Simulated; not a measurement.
# Band gap of As2O3 (layers cut from the bulk crystal) from density functionals to GW

Wanted: a ladder of band gaps for As2O3 (layers cut from the bulk crystal), cheapest first.

Calculated with an electronic-structure code; density functionals, hybrids and G0W0, plane waves, PAW.

This is a report of a sequence of runs, with most program output left out.

## Step 1: Set-up

The cell holds 10 atoms: 4 As and 6 O. Cell: a = 8.198 Å, b = 4.633 Å, c = 27.500 Å, α = 90.0°, β = 90.0°, γ = 90.0°. It derives from As2O3. Vacuum lies along c.

The structure was relaxed with PBE-D3(BJ). The runs that relaxed it are not among those shown. The Coulomb interaction is cut off across the vacuum.

## Step 2: PBE on the 2×4×1 mesh

Levels along a band path, at the cheap level, show where the edges lie and whether the meshes to come will hold them.

This step: DFT, PBE, plane waves, PAW; PAW set soft_1.

The input, input.yaml:

```yaml
crystal:
  lattice:
    - [8.1980609223, 0.0, 0.0]
    - [0.0, 4.6331609726, 0.0]
    - [0.0, 0.0, 27.5]
  atoms:
    - { symbol: As, position: [0.9488585396, 0.2116718492, 0.4605879414] }
    - { symbol: O, position: [0.1648331366, 0.1516713981, 0.4609818847] }
    - { symbol: O, position: [0.876744529, 0.8542996462, 0.4772318831] }
    - { symbol: As, position: [0.5269211592, 0.6654450571, 0.4830646558] }
    - { symbol: O, position: [0.4713715781, 0.0441320493, 0.4865871534] }
    - { symbol: O, position: [0.3421022779, 0.5441320493, 0.5134128466] }
    - { symbol: As, position: [0.2865526968, 0.1654450571, 0.5169353442] }
    - { symbol: O, position: [0.936729327, 0.3542996462, 0.5227681169] }
    - { symbol: O, position: [0.6486407194, 0.6516713981, 0.5390181153] }
    - { symbol: As, position: [0.8646153164, 0.7116718492, 0.5394120586] }
  periodic: [true, true, false]
kpoints:
  mp_grid: { grid: [2, 4, 1] }
  band_path:
    path: [[0, 0, 0], [0.5, 0, 0], [0.5, 0.5, 0], [0, 0.5, 0], [0, 0, 0]]
    npoints: 10
hamiltonian:
  xc: pbe
  pseudopotentials: { kind: paw, paw: { folder: soft_1 } }
scf:
  occupations: { method: fermi_dirac, width: 0.02 }
  n_extra_bands: 7
output:
  eigenvalues: true
  write_density: true
  write_potential: true
  elf: true
  volumetric_format: npy
```

The run is started by

```console
> dft run input.yaml --threads 8 --pin off --max-ram 17510MiB --backend cpu --events-out ev --progress --plain --runs-dir out
```

Elapsed: 25 s, on 8 threads of Arm Neoverse V1, shared host; peak memory 3.4 GiB.

This step gave:

* filled bands: 48
* gap: 3.971 eV
* valence top at: Γ
* conduction bottom at: X
* least direct gap: 4.027 eV
* cell height: 27.5 Å
* thickness between outer atoms: 2.168 Å
* ionisation potential (top face): 6.189 eV
* electron affinity (top face): 2.218 eV

The gap is indirect, with the least direct gap 0.06 eV higher.

## Step 3: PBE+SOC on the 2×4×1 mesh

The many-body steps leave out spin-orbit coupling, so its effect is taken from a two-component run, with twice the bands.

This step: DFT, PBE with spin-orbit coupling, plane waves, PAW; PAW set soft_1.

Changes to input.yaml since step 2:

```diff
@@ -20,10 +20,13 @@
   band_path:
-    path: [[0, 0, 0], [0.5, 0, 0], [0.5, 0.5, 0], [0, 0.5, 0], [0, 0, 0]]
-    npoints: 10
+    path: [[0.0, 0.0, 0.0], [0.5, 0.0, 0.0], [0.5, 0.5, 0.0], [0.0, 0.5, 0.0]]
+    npoints: 1
 hamiltonian:
   xc: pbe
-  pseudopotentials: { kind: paw, paw: { folder: soft_1 } }
+  pseudopotentials: { kind: paw_fr, paw: { folder: soft_1 } }
 scf:
-  occupations: { method: fermi_dirac, width: 0.02 }
-  n_extra_bands: 7
+  occupations: { method: fixed }
+  n_extra_bands: 14
+magnetization:
+  noncollinear: true
+  spin_orbit: true
 output:
```

Run time: 95 s. Hardware: 8 threads; peak memory 8.9 GiB.

Numbers from this step:

```yaml
gap: 3.937 eV
valence_top_at: Γ
conduction_bottom_at: X
least_direct_gap: 3.994 eV
cell_height: 27.5 Å
thickness_between_outer_atoms: 2.168 Å
ionisation_potential_top_face: 6.190 eV
electron_affinity_top_face: 2.253 eV
```

The gap stands −0.03 eV against PBE.

## Step 4: HSE06 on the 2×4×1 mesh

HSE06 mixes in a quarter of exact exchange at short range. Exchange couples all pairs of k points, which makes a full band path dear, so levels are read on the mesh and at chosen points.

This step: DFT, HSE06, plane waves, PAW; PAW set soft_1.

Changes to input.yaml since step 3:

```diff
@@ -23,10 +23,7 @@
 hamiltonian:
-  xc: pbe
-  pseudopotentials: { kind: paw_fr, paw: { folder: soft_1 } }
+  xc: hse06
+  pseudopotentials: { kind: paw, paw: { folder: soft_1 } }
 scf:
   occupations: { method: fixed }
-  n_extra_bands: 14
-magnetization:
-  noncollinear: true
-  spin_orbit: true
+  n_extra_bands: 7
 output:
```

Elapsed: 8.8 min, on 8 threads; peak memory 12 GiB; 68 min of CPU time.

This step gave:

```yaml
gap: 5.217 eV
valence_top_at: Γ
conduction_bottom_at: X
least_direct_gap: 5.278 eV
ionisation_potential_top_face: 6.978 eV
electron_affinity_top_face: 1.761 eV
```

The gap stands +1.25 eV against PBE.

## Step 5: G0W0@PBE, 2×4×1 mesh, 838 empty bands, screening to 50 eV, PAW set soft_1 files

Now the one-shot GW correction: screening in the RPA, then the self-energy of the levels asked for. This step takes PAW set soft_1 files.

This step: G0W0 on PBE, plane waves, PAW; PAW set soft_1.

Changes to input.yaml since step 4:

```diff
@@ -19,7 +19,4 @@
   mp_grid: { grid: [2, 4, 1] }
-  band_path:
-    path: [[0.0, 0.0, 0.0], [0.5, 0.0, 0.0], [0.5, 0.5, 0.0], [0.0, 0.5, 0.0]]
-    npoints: 1
 hamiltonian:
-  xc: hse06
+  xc: pbe
   pseudopotentials: { kind: paw, paw: { folder: soft_1 } }
@@ -27,8 +24,8 @@
   occupations: { method: fixed }
-  n_extra_bands: 7
-output:
-  eigenvalues: true
-  write_density: true
-  write_potential: true
-  elf: true
-  volumetric_format: npy
+  convergence: { dr2_threshold: 1.0e-10 }
+gw:
+  n_empty_bands: 838
+  ecut_chi: 50.0
+  qp_bands: [v3, c3]
+  qp_kpoints: band_edges
+  screening: { model: contour_deformation }
```

Elapsed: 13 min, on 8 threads; peak memory 11 GiB; 1.5 h of CPU time.

Numbers from this step:

| Item | Value |
| --- | --- |
| bands summed | 886 |
| plane waves in the screening matrix | 867 |
| G0W0 gap on the mesh | 6.590 eV |
| k of the valence top | 0, 0, 0 |
| k of the conduction bottom | -0.5, 0, 0 |
| starting gap on the mesh | 3.971 eV |
| least direct G0W0 gap on the computed points | 6.645 eV |

The gap on the mesh goes from 3.97 eV to 6.59 eV, a correction of +2.62 eV, though a band edge has moved to another state.

## Step 6: All levels together

Times are wall times on 8 threads of Arm Neoverse V1, shared host, good to a factor of about two. G0W0 rows are gaps on the mesh, lowered by the amount that the mesh misses the start's edges, a rough step that assumes the same correction there, and left as they are where G0W0 moved an edge. Each GW time includes its own self-consistent start, and the row with a band path holds that path's cost.

```csv
level,mesh,"empty bands, cutoff",gap (eV),least direct gap (eV),time
PBE,2×4×1,-,3.97,4.03,25 s
PBE+SOC,2×4×1,-,3.94,3.99,95 s
HSE06,2×4×1,-,5.22,5.28,8.8 min
G0W0@PBE,2×4×1,"838, 50 eV",6.59,-,13 min
```

## Step 7: What came out

```yaml
pbe: 3.97 eV
pbe_soc: 3.94 eV
hse06: 5.22 eV
g0w0_pbe: 6.59 eV (886 bands)
how_g0w0_is_read: gap on the mesh, lowered by the amount that the mesh misses the start's edges, a rough step that assumes the same correction there
known_limits: not at the basis limit; coarse mesh for a sheet; no spin-orbit coupling
```

What this shows: No functional comes within 0.25 eV of G0W0@PBE. Of the functionals, HSE06 lies nearest G0W0@PBE (−1.37 eV). Spin-orbit coupling changes the PBE gap by −0.03 eV; only rows marked SOC hold it. G0W0 puts an edge on another state, which the coupling can shift by another amount. Bands and cutoff are finite, so the gap is not at the basis limit. The miss can reach some tenths of an eV and take either sign; the mesh is an error of its own. The mesh in the plane is coarse for a sheet; gap and any exciton binding can still move on denser ones.

[Paths, hosts, dates, memory and timing lines, banners, echoed tables and standing remarks are left out of the program output.]

[Logs are printed without paths, hosts, clocks, repeated set-up lines and the standing remarks that a program may print on its own settings, such as how far it seeks lower states.]

[Runs of the session that timed out or met a known fault of the program may be left out.]

[Cells called generated may have been cut or substituted from an entry of the Crystallography Open Database or the Materials Project.]

[Hosts, paths, dates, database ids (printed as entryN), source tags and the programs' standing remarks are cut or masked in the printed files.]
